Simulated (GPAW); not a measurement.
The Se K edge of atom 2 in SnSe (Fm-3m), with 6 Sn at 3.01 Å (octahedral, site symmetry m-3m), was computed in 2 ways: full core hole (charged cell) and no core hole. Program and functional: GPAW, LDA, Gaussian full width 2.33 eV up to 4 eV, rising linearly to 3.5 eV at 25 eV; cells of 2 and 8 atoms (the run without a hole in the smaller).

Each run is counted from its own lowest empty level or Fermi level and scaled to a mean of 1 over its first 20 eV.

```csv
E (eV),run 1,run 2
-2.0,0.04,0.02
-1.4,0.14,0.06
-0.8,0.32,0.18
-0.2,0.58,0.38
0.4,0.90,0.65
1.0,1.32,0.95
1.6,1.86,1.33
2.2,2.34,1.84
2.8,2.42,2.36
3.4,1.99,2.60
4.0,1.33,2.40
4.6,0.79,1.87
5.2,0.46,1.25
5.8,0.30,0.74
6.4,0.22,0.42
7.0,0.21,0.28
7.6,0.26,0.26
8.2,0.37,0.32
8.8,0.47,0.39
9.4,0.56,0.48
10.0,0.65,0.57
10.6,0.79,0.67
11.2,0.95,0.74
11.8,1.07,0.79
12.4,1.13,0.86
13.0,1.11,0.94
13.6,1.01,0.98
14.2,0.85,0.94
14.8,0.71,0.83
15.4,0.66,0.73
16.0,0.74,0.72
16.6,0.92,0.80
17.2,1.14,0.93
17.8,1.32,1.05
18.4,1.42,1.11
19.0,1.42,1.12
19.6,1.33,1.09
20.2,1.18,1.06
20.8,1.03,1.03
21.4,0.92,1.02
22.0,0.87,1.01
22.6,0.87,1.00
23.2,0.90,0.97
23.8,0.94,0.94
24.4,0.98,0.92
25.0,1.00,0.89
25.6,0.99,0.88
26.2,0.98,0.87
26.8,0.96,0.88
27.4,0.95,0.91
28.0,0.94,0.94
28.6,0.91,0.95
29.2,0.86,0.92
29.8,0.79,0.86
30.4,0.72,0.78
31.0,0.68,0.71
31.6,0.69,0.66
```

Question: Which run is which?

Run 1: full core hole (charged cell) (area from −2 to 6 eV 8.8, main maxima 2.6 eV (2.45), 12.6 eV (1.13), 18.8 eV (1.44) and 25.2 eV (1.00)). Run 2: no core hole (area from −2 to 6 eV 9.9, main maxima 3.4 eV (2.60), 13.6 eV (0.98), 18.8 eV (1.12) and 28.6 eV (0.95)). With each curve scaled to its own mean, the area from −2 to 6 eV with the hole is 8.8 against 9.9, and the centre of weight from −1 to 20 eV moves by +0.5 eV (first and strongest maxima below 20 eV: 3.4 eV (2.60), 13.6 eV (0.98) and 18.8 eV (1.12) without the hole, 2.6 eV (2.45), 12.6 eV (1.13) and 18.8 eV (1.44) with it): the weight at the onset falls, probably as the absorber's own filled states drop away from the neighbours' empty ones and mix less with them.

What the underlying runs cost (GPAW, LDA, SnSe, cutoff 430 eV), all on 4 MPI ranks of Intel Xeon Platinum 8488C (Sapphire Rapids), shared host:

| run | atoms | k-mesh | spectrum's k-mesh | empty bands | core hole | wall time |
| --- | --- | --- | --- | --- | --- | --- |
| SCF | 2 | 7×7×7 | – | – | – | 3.8 s |
| core-level spectrum | 2 | 7×7×7 | 6×6×6 | 36 | – | 12 s |
| core-level spectrum | 8 | 3×3×3 | 3×3×3 | 132 | FCH | 16 s |

[Banner, clock and machine lines of the logs are left out without a mark of their own.]

[Logs are printed without paths, hosts, clocks, repeated set-up lines and the standing remarks that a program may print on its own settings, such as how far it seeks lower states.]

[Hosts, paths, dates, database ids (printed as entryN), source tags and the programs' standing remarks are cut or masked in the printed files.]

[Lists of maxima count a maximum above −3 eV only where it reaches 4 % of the highest in the window and stands out from its surroundings by 2 % of it (1.5 % where it reaches 55 %); shoulders and weaker maxima are passed over, and of the rest the first, up to two pre-edge ones and the few strongest are named.]
